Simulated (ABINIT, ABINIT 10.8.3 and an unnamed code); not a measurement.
**Do two plane-wave codes agree on CdWO4 (P2/c)?**

Aim: repeat a many-body step on CdWO4 (P2/c) in a second program.

Program: ABINIT 10.8.3 and the unnamed code. Level of theory: LDA and many-body steps on it, plane waves. Results are calculated unless marked as measured.

**1. Starting point**

The structure is monoclinic, space group P2/c (No. 13). The conventional cell has a = 5.040 Å, b = 5.870 Å, c = 5.084 Å, α = 90.00°, β = 91.48°, γ = 90.00°. Nearest to Cd lie 6 O at 2.20 to 2.43 Å. Nearest to W lie 6 O at 1.78 to 2.15 Å. Nearest to O lie 2 W at 1.92 to 2.15 Å and 1 Cd at 2.20 Å. Nearest to O lie 1 W at 1.78 Å and 2 Cd at 2.28 to 2.43 Å. Farther neighbours and most contacts between anions are not listed.

The cell and positions come from the Crystallography Open Database and are kept as given unless a step says otherwise. Spin-orbit coupling is left out unless a step names it.

**2. Empty states on the mesh, 2×2×2 mesh, 437 bands**

This step: ABINIT 10.8.3; DFT, LDA, plane waves, norm-conserving pseudopotentials.

The sums over transitions need many empty states on a uniform mesh; this step solves for them.

Input file run.abi:

```
acell 3*1.0 Angstrom
rprim 
  5.040000000000 -0.000000000000 -0.000000000000
  -0.000000000000 5.870100000000 -0.000000000000
  -0.130957318200 -0.000000000000 5.082413107100
ntypat 3
znucl 48 74 8
natom 12
typat 1 1 2 2 3 3 3 3 3 3 3 3
xred 
  0.500000000000 0.697290000000 0.250000000000
  0.500000000000 0.302710000000 0.750000000000
  -0.000000000000 0.178550000000 0.250000000000
  -0.000000000000 0.821450000000 0.750000000000
  0.201800000000 0.095500000000 0.950400000000
  0.798200000000 0.095500000000 0.549600000000
  0.798200000000 0.904500000000 0.049600000000
  0.201800000000 0.904500000000 0.450400000000
  0.242000000000 0.370300000000 0.383900000000
  0.758000000000 0.370300000000 0.116100000000
  0.758000000000 0.629700000000 0.616100000000
  0.242000000000 0.629700000000 0.883900000000
pp_dirpath "pseudos"
pseudos "Cd.upf, W.upf, O.upf"
ecut 47
ngkpt 2 2 2
nshiftk 1
shiftk 0 0 0
kptopt 1
chksymbreak 0
iscf -2
irdden 1
istwfk *1
nband 437
nbdbuf 38
tolwfr 1e-09
nstep 60
prtvol 0
indata_prefix "in"
outdata_prefix "out"
tmpdata_prefix "tmp"
```

The run is started by

```console
$ OMP_NUM_THREADS=1 mpirun -n 16 abinit run.abi > log
```

Numbers of over 12 decimals in the logs are rounded to 6 here.

Log:

```text
.Version 10.8.3 of ABINIT. v10.8.2 released Aug 2026.

 Symmetries : space group P2/c (# 13); Bravais mP (primitive monocl.)
[... echo of the input left out ...]
== DATASET  1 ==================================================================
-   mpi_nproc: 16, omp_nthreads: 1 (-1 if OMP is not activated)
-    --> not optimal distribution: autoparal keyword recommended in input file <--

--- !DatasetInfo
iteration_state: {dtset: 1, }
dimensions: {natom: 12, nkpt: 8, mband: 437, nsppol: 1, nspinor: 1, nspden: 1, mpw: 15656, }
cutoff_energies: {ecut:  47.0, pawecutdg:  -1.0, }
[...]
3.72380    3.72524    3.73980    3.74325    3.76168    3.76316    3.76884    3.77552
   3.77744    3.78173    3.78583    3.79113    3.80199    3.81740    3.82156    3.82964
   3.83297    3.84171    3.85066    3.85207    3.86067
 prteigrs : prtvol=0 or 1, do not print more k-points.

== END DATASET(S) ==============================================================
================================================================================

 -outvars: echo values of variables after computation  --------
            nband         437
             nkpt           8
          spgroup          13
 [... the other variables as echoed above ...]

 Calculation completed.
```

Run time: 23 min. Hardware: 16 MPI ranks of Intel Xeon 6975P-C (Granite Rapids), shared host; peak memory 2.5 GiB; 6.2 h of CPU time.

Numbers from this step:

```
gap                                                           : 2.998 eV
k of the valence top                                          : 0, 0.5, 0
k of the conduction bottom                                    : 0, 0.5, 0
least direct gap                                              : 2.998 eV
k points computed                                             : 8
lowest point of the top converged band, above the valence top : 91.8455 eV
```

On this mesh the gap is 2.998 eV.

The density comes from a self-consistent run that is not shown.

**3. Screening, 2×2×2 mesh, 197 bands, screening to 114.3 eV**

The RPA dielectric matrix is built and inverted for each q.

This step: RPA screening on LDA, plane waves, norm-conserving pseudopotentials.

run.abi, as its differences from that of step 2:

```diff
@@ -30,10 +30,11 @@
 chksymbreak 0
-iscf -2
-irdden 1
 istwfk *1
-nband 437
-nbdbuf 38
-tolwfr 1e-09
-nstep 60
-prtvol 0
+occopt 1
+irdwfk 1
+optdriver 3
+nband 197
+ecuteps 4.2
+inclvkb 2
+awtr 1
+symchi 1
 indata_prefix "in"
```

Log:

```text
.Version 10.8.3 of ABINIT. v10.8.2 released Aug 2026.

 Symmetries : space group P2/c (# 13); Bravais mP (primitive monocl.)
[... echo of the input left out ...]
== DATASET  1 ==================================================================
-   mpi_nproc: 16, omp_nthreads: 1 (-1 if OMP is not activated)

--- !DatasetInfo
iteration_state: {dtset: 1, }
dimensions: {natom: 12, nkpt: 8, mband: 197, nsppol: 1, nspinor: 1, nspden: 1, mpw: 15656, }
cutoff_energies: {ecut:  47.0, pawecutdg:  -1.0, }
electrons: {nelect:   1.16000000E+02, charge:   0.00000000E+00, occopt:   1.00000000E+00, tsmear:   1.00000000E-02, }

 SCREENING: Calculation of the susceptibility and dielectric matrices

 Based on a program developped by R.W. Godby, V. Olevano, G. Onida, and L. Reining.
 Incorporated in ABINIT by V. Olevano, G.-M. Rignanese, and M. Torrent.
.Using double precision arithmetic ; gwpc =  8

[... cell and pseudopotentials left out ...]
--------------------------------------------------------------------------------

 ==== K-mesh for the wavefunctions ====
 Number of points in the irreducible wedge :     8
[... list of points left out ...]
 Together with  4 symmetry operations and time-reversal symmetry
 yields     8 points in the full Brillouin Zone.

 ==== Q-mesh for the screening function ====
 Number of points in the irreducible wedge :     8
[... list of points left out ...]
 Together with  4 symmetry operations and time-reversal symmetry
 yields     8 points in the full Brillouin Zone.

 setmesh: FFT mesh size selected  =    40x   45x   40
          total number of points  =        72000

 vcoul_init : cutoff-mode = AUXILIARY_FUNCTION
 q-points for optical limit:   1
     1)      0.000010    0.000020    0.000030

- screening: taking advantage of time-reversal symmetry
- Maximum band index for partially occupied states nbvw = 58
- Remaining bands to be divided among processors   nbcw = 139
- Number of bands treated by each node ~8

 Number of electrons calculated from density =  116.0000; Expected =  116.0000
 average of density, n =  0.114318
 r_s =    1.2782
 omega_plasma =   32.6147 [eV]

 calculating chi0 at frequencies [eV] :
  1    0.000000E+00    0.000000E+00
  2    0.000000E+00    3.261469E+01

--------------------------------------------------------------------------------
  q-point number  1        q = ( 0.000000, 0.000000, 0.000000) [r.l.u.]
--------------------------------------------------------------------------------
[... chi0 elements left out ...]
 For q-point:  0.000010 0.000020 0.000030
  dielectric constant =   5.0544
  dielectric constant without local fields =   5.7063

  Average fulfillment of the sum rule on Im[epsilon] for q-point    1 :     50.23  [%]
[... wings left out ...]
  q-point number  2        q = ( 0.500000, 0.000000, 0.000000) [r.l.u.]
--------------------------------------------------------------------------------
[... chi0 elements left out ...]
  Average fulfillment of the sum rule on Im[epsilon] for q-point    2 :     56.02  [%]

 [... 6 further q-points ...]
```

Elapsed: 3.7 min, on 16 MPI ranks; peak memory 18 GiB.

This step gave:

| Quantity | Value |
| --- | --- |
| ε∞ with local fields, on this mesh, along the program's q direction | 5.054 |
| the same without local fields | 5.706 |
| plasma frequency | 32.61 eV |
| plane waves in the screening matrix | 407 |

Local fields lower ε∞ by 11 %. On a Γ-centred mesh this coarse the value itself is usually too large, while a short band sum pulls it down.

**4. ABINIT, norm-conserving, Godby-Needs plasmon pole**

The self-energy is evaluated for the states that the input lists, and the levels follow from it, in one-shot runs by the linearised quasiparticle equation.

This step: G0W0 on LDA, plane waves, norm-conserving pseudopotentials.

run.abi, as its differences from that of step 3:

```diff
@@ -33,8 +33,17 @@
 irdwfk 1
-optdriver 3
+optdriver 4
 nband 197
+gwcalctyp 0
+ecutsigx 47
+symsigma 1
+nkptgw 2
+kptgw 
+  0.0000000000 0.5000000000 0.0000000000
+  0.0000000000 0.0000000000 0.0000000000
+bdgw 
+  57 61
+  57 60
 ecuteps 4.2
-inclvkb 2
-awtr 1
-symchi 1
+irdscr 1
+ppmodel 1
 indata_prefix "in"
```

Log:

```text
.Version 10.8.3 of ABINIT. v10.8.2 released Aug 2026.

 Symmetries : space group P2/c (# 13); Bravais mP (primitive monocl.)
[... echo of the input left out ...]
== DATASET  1 ==================================================================
-   mpi_nproc: 16, omp_nthreads: 1 (-1 if OMP is not activated)

--- !DatasetInfo
iteration_state: {dtset: 1, }
dimensions: {natom: 12, nkpt: 8, mband: 197, nsppol: 1, nspinor: 1, nspden: 1, mpw: 15656, }
cutoff_energies: {ecut:  47.0, pawecutdg:  -1.0, }
electrons: {nelect:   1.16000000E+02, charge:   0.00000000E+00, occopt:   1.00000000E+00, tsmear:   1.00000000E-02, }

 SIGMA: Calculation of the GW corrections

 Based on a program developped by R.W. Godby, V. Olevano, G. Onida, and L. Reining.
 Incorporated in ABINIT by V. Olevano, G.-M. Rignanese, and M. Torrent.
.Using double precision arithmetic ; gwpc =  8

[... cell and pseudopotentials left out ...]
--------------------------------------------------------------------------------

 ==== K-mesh for the wavefunctions ====
 Number of points in the irreducible wedge :     8
[... list of points left out ...]
 Together with  4 symmetry operations and time-reversal symmetry
 yields     8 points in the full Brillouin Zone.

 ==== Q-mesh for screening function ====
 Number of points in the irreducible wedge :     8
[... list of points left out ...]
 Together with  4 symmetry operations and time-reversal symmetry
 yields     8 points in the full Brillouin Zone.

 vcoul_init : cutoff-mode = AUXILIARY_FUNCTION
 q-points for optical limit:   1
     1)      0.000010    0.000020    0.000030
 setmesh: FFT mesh size selected  =    60x   72x   60
          total number of points  =       259200

 Number of electrons calculated from density =  116.0000; Expected =  116.0000
 average of density, n =  0.114318
 r_s =    1.2782
 omega_plasma =   32.6147 [eV]

 === KS Band Gaps ===
  >>>> For spin  1
   Minimum direct gap =   2.9976 [eV], located at k-point      :   0.0000  0.5000  0.0000
   Fundamental gap    =   2.9976 [eV], Top of valence bands at :   0.0000  0.5000  0.0000
                                       Bottom of conduction at :   0.0000  0.5000  0.0000
 SIGMA fundamental parameters:
 PLASMON POLE MODEL  1
 number of plane-waves for SigmaX                15641
 number of plane-waves for SigmaC and W            407
 number of plane-waves for wavefunctions         15641
 number of bands                                   197
 number of independent spin polarizations            1
 number of spinorial components                      1
 number of k-points in IBZ                           8
 number of q-points in IBZ                           8
 number of symmetry operations                       4
 number of k-points in BZ                            8
 number of q-points in BZ                            8
 number of frequencies for dSigma/dE                 9
 frequency step for dSigma/dE [eV]                0.25
 number of omega for Sigma on real axis              0
 max omega for Sigma on real axis  [eV]           0.00
 zcut for avoiding poles [eV]                     0.10

 EPSILON^-1 parameters (SCR file):
 dimension of the eps^-1 matrix on file            407
 dimension of the eps^-1 matrix used               407
 number of plane-waves for wavefunctions         15641
 number of bands                                   197
 number of q-points in IBZ                           8
 number of frequencies                               2
 number of real frequencies                          1
 number of imag frequencies                          1

 matrix elements of self-energy operator (all in [eV])

 Perturbative Calculation

--- !SelfEnergy_ee
iteration_state: {dtset: 1, }
kpoint     : [   0.000,    0.500,    0.000, ]
spin       : 1
KS_gap     :    2.998
QP_gap     :    4.828
Delta_QP_KS:    1.831
data: !SigmaeeData |
     Band     E0 <VxcDFT>   SigX SigC(E0)      Z dSigC/dE  Sig(E)    E-E0       E
       57   4.958 -19.439 -24.445   4.937   0.780  -0.283 -19.492  -0.053   4.905
       58   5.524 -20.960 -25.788   4.830   0.789  -0.267 -20.958   0.001   5.525
       59   8.521 -17.109 -11.449  -3.446   0.828  -0.208 -15.277   1.832  10.353
       60   9.410 -16.657 -11.695  -3.413   0.822  -0.216 -15.383   1.274  10.684
       61   9.411 -18.189 -11.695  -3.413   0.822  -0.216 -15.655   2.534  11.945

--- !SelfEnergy_ee
iteration_state: {dtset: 1, }
kpoint     : [   0.000,    0.000,    0.000, ]
spin       : 1
KS_gap     :    3.643
QP_gap     :    5.483
Delta_QP_KS:    1.840
data: !SigmaeeData |
     Band     E0 <VxcDFT>   SigX SigC(E0)      Z dSigC/dE  Sig(E)    E-E0       E
       57   5.217 -19.763 -24.770   4.976   0.779  -0.283 -19.787  -0.024   5.193
       58   5.262 -20.830 -25.536   4.685   0.790  -0.265 -20.847  -0.017   5.245
       59   8.904 -17.169 -11.869  -3.086   0.823  -0.215 -15.345   1.823  10.728
       60   9.354 -18.087 -12.337  -3.350   0.819  -0.221 -16.122   1.965  11.319

== END DATASET(S) ==============================================================
================================================================================

 -outvars: echo values of variables after computation  --------
           etotal      0.0000000000E+00
            nband         197
             nkpt           8
          spgroup          13
 [... the other variables as echoed above ...]

 Calculation completed.
```

Wall time 20 s (16 MPI ranks); peak memory 6.2 GiB; 5.1 min of CPU time.

This step gave:

| Item | Value |
| --- | --- |
| G0W0 gap on the points computed | 4.828 eV |
| starting gap on the mesh | 2.998 eV |
| k of the valence top | 0, 0.5, 0 |
| k of the conduction bottom | 0, 0.5, 0 |
| Z at the valence top | 0.789 |
| Z at the conduction bottom | 0.828 |
| least direct G0W0 gap on the computed points | 4.828 eV |

The gap on the mesh goes from 3.00 eV to 4.83 eV, a correction of +1.83 eV.

**5. Screening, 2×2×2 mesh, 197 bands, screening to 114.3 eV**

This step: RPA screening on LDA, plane waves, norm-conserving pseudopotentials.

run.abi, as its differences from that of step 4:

```diff
@@ -33,17 +33,14 @@
 irdwfk 1
-optdriver 4
+optdriver 3
 nband 197
-gwcalctyp 0
-ecutsigx 47
-symsigma 1
-nkptgw 2
-kptgw 
-  0.0000000000 0.5000000000 0.0000000000
-  0.0000000000 0.0000000000 0.0000000000
-bdgw 
-  57 61
-  57 60
 ecuteps 4.2
-irdscr 1
-ppmodel 1
+inclvkb 2
+awtr 1
+symchi 1
+gwcalctyp 2
+nfreqre 16
+freqremax 40 eV
+nfreqim 8
+spmeth 1
+nomegasf 120
 indata_prefix "in"
```

Log:

```text
.Version 10.8.3 of ABINIT. v10.8.2 released Aug 2026.

 Symmetries : space group P2/c (# 13); Bravais mP (primitive monocl.)
[... echo of the input left out ...]
== DATASET  1 ==================================================================
-   mpi_nproc: 16, omp_nthreads: 1 (-1 if OMP is not activated)

--- !DatasetInfo
iteration_state: {dtset: 1, }
dimensions: {natom: 12, nkpt: 8, mband: 197, nsppol: 1, nspinor: 1, nspden: 1, mpw: 15656, }
cutoff_energies: {ecut:  47.0, pawecutdg:  -1.0, }
electrons: {nelect:   1.16000000E+02, charge:   0.00000000E+00, occopt:   1.00000000E+00, tsmear:   1.00000000E-02, }

 SCREENING: Calculation of the susceptibility and dielectric matrices

 Based on a program developped by R.W. Godby, V. Olevano, G. Onida, and L. Reining.
 Incorporated in ABINIT by V. Olevano, G.-M. Rignanese, and M. Torrent.
.Using double precision arithmetic ; gwpc =  8

[... cell and pseudopotentials left out ...]
--------------------------------------------------------------------------------

 ==== K-mesh for the wavefunctions ====
 Number of points in the irreducible wedge :     8
[... list of points left out ...]
 Together with  4 symmetry operations and time-reversal symmetry
 yields     8 points in the full Brillouin Zone.

 ==== Q-mesh for the screening function ====
 Number of points in the irreducible wedge :     8
[... list of points left out ...]
 Together with  4 symmetry operations and time-reversal symmetry
 yields     8 points in the full Brillouin Zone.

 setmesh: FFT mesh size selected  =    40x   45x   40
          total number of points  =        72000

 vcoul_init : cutoff-mode = AUXILIARY_FUNCTION
 q-points for optical limit:   1
     1)      0.000010    0.000020    0.000030

- screening: taking advantage of time-reversal symmetry
- Maximum band index for partially occupied states nbvw = 58
- Remaining bands to be divided among processors   nbcw = 139
- Number of bands treated by each node ~8

 Number of electrons calculated from density =  116.0000; Expected =  116.0000
 average of density, n =  0.114318
 r_s =    1.2782
 omega_plasma =   32.6147 [eV]

 calculating chi0 at frequencies [eV] :
  1    0.000000E+00    0.000000E+00
  2    2.666667E+00    0.000000E+00
  3    5.333333E+00    0.000000E+00
[...]
23    0.000000E+00    8.306395E+01
 24    0.000000E+00    1.169549E+02

--------------------------------------------------------------------------------
  q-point number  1        q = ( 0.000000, 0.000000, 0.000000) [r.l.u.]
--------------------------------------------------------------------------------
[... chi0 elements left out ...]
  [... further frequencies ...]

 No. of calculated frequencies >  15, stop printing
 For q-point:  0.000010 0.000020 0.000030
  dielectric constant =   5.1097
  dielectric constant without local fields =   5.7768

  Average fulfillment of the sum rule on Im[epsilon] for q-point    1 :     50.23  [%]
[... wings left out ...]
  q-point number  2        q = ( 0.500000, 0.000000, 0.000000) [r.l.u.]
--------------------------------------------------------------------------------
[... chi0 elements left out ...]
  [... further frequencies ...]

 No. of calculated frequencies >  15, stop printing
  Average fulfillment of the sum rule on Im[epsilon] for q-point    2 :     56.02  [%]

 [... 6 further q-points ...]
```

Elapsed: 4.8 min, on 16 MPI ranks; peak memory 22 GiB; 77 min of CPU time.

This step gave:

```
ε∞ with local fields, on this mesh, along the program's q direction : 5.110
the same without local fields                                       : 5.777
plasma frequency                                                    : 32.61 eV
plane waves in the screening matrix                                 : 407
```

[end of part 1 of 3]

[Paths, hosts, dates, memory and timing lines, banners, echoed tables and standing remarks are left out of the program output.]

[Logs are printed without paths, hosts, clocks, repeated set-up lines and the standing remarks that a program may print on its own settings, such as how far it seeks lower states.]

[Runs of the session that timed out or met a known fault of the program may be left out.]

[Hosts, paths, dates, database ids (printed as entryN), source tags and the programs' standing remarks are cut or masked in the printed files.]

[G0W0 gaps are taken among the corrected bands and points alone; a level outside them can change the order at an edge.]

[Where the unnamed code stands beside ABINIT at settings called matched, ABINIT's density can come from a denser mesh and the files from another edition; pairs whose starting gaps differed by over 0.03 eV were left out, so agreement reads better than it is.]
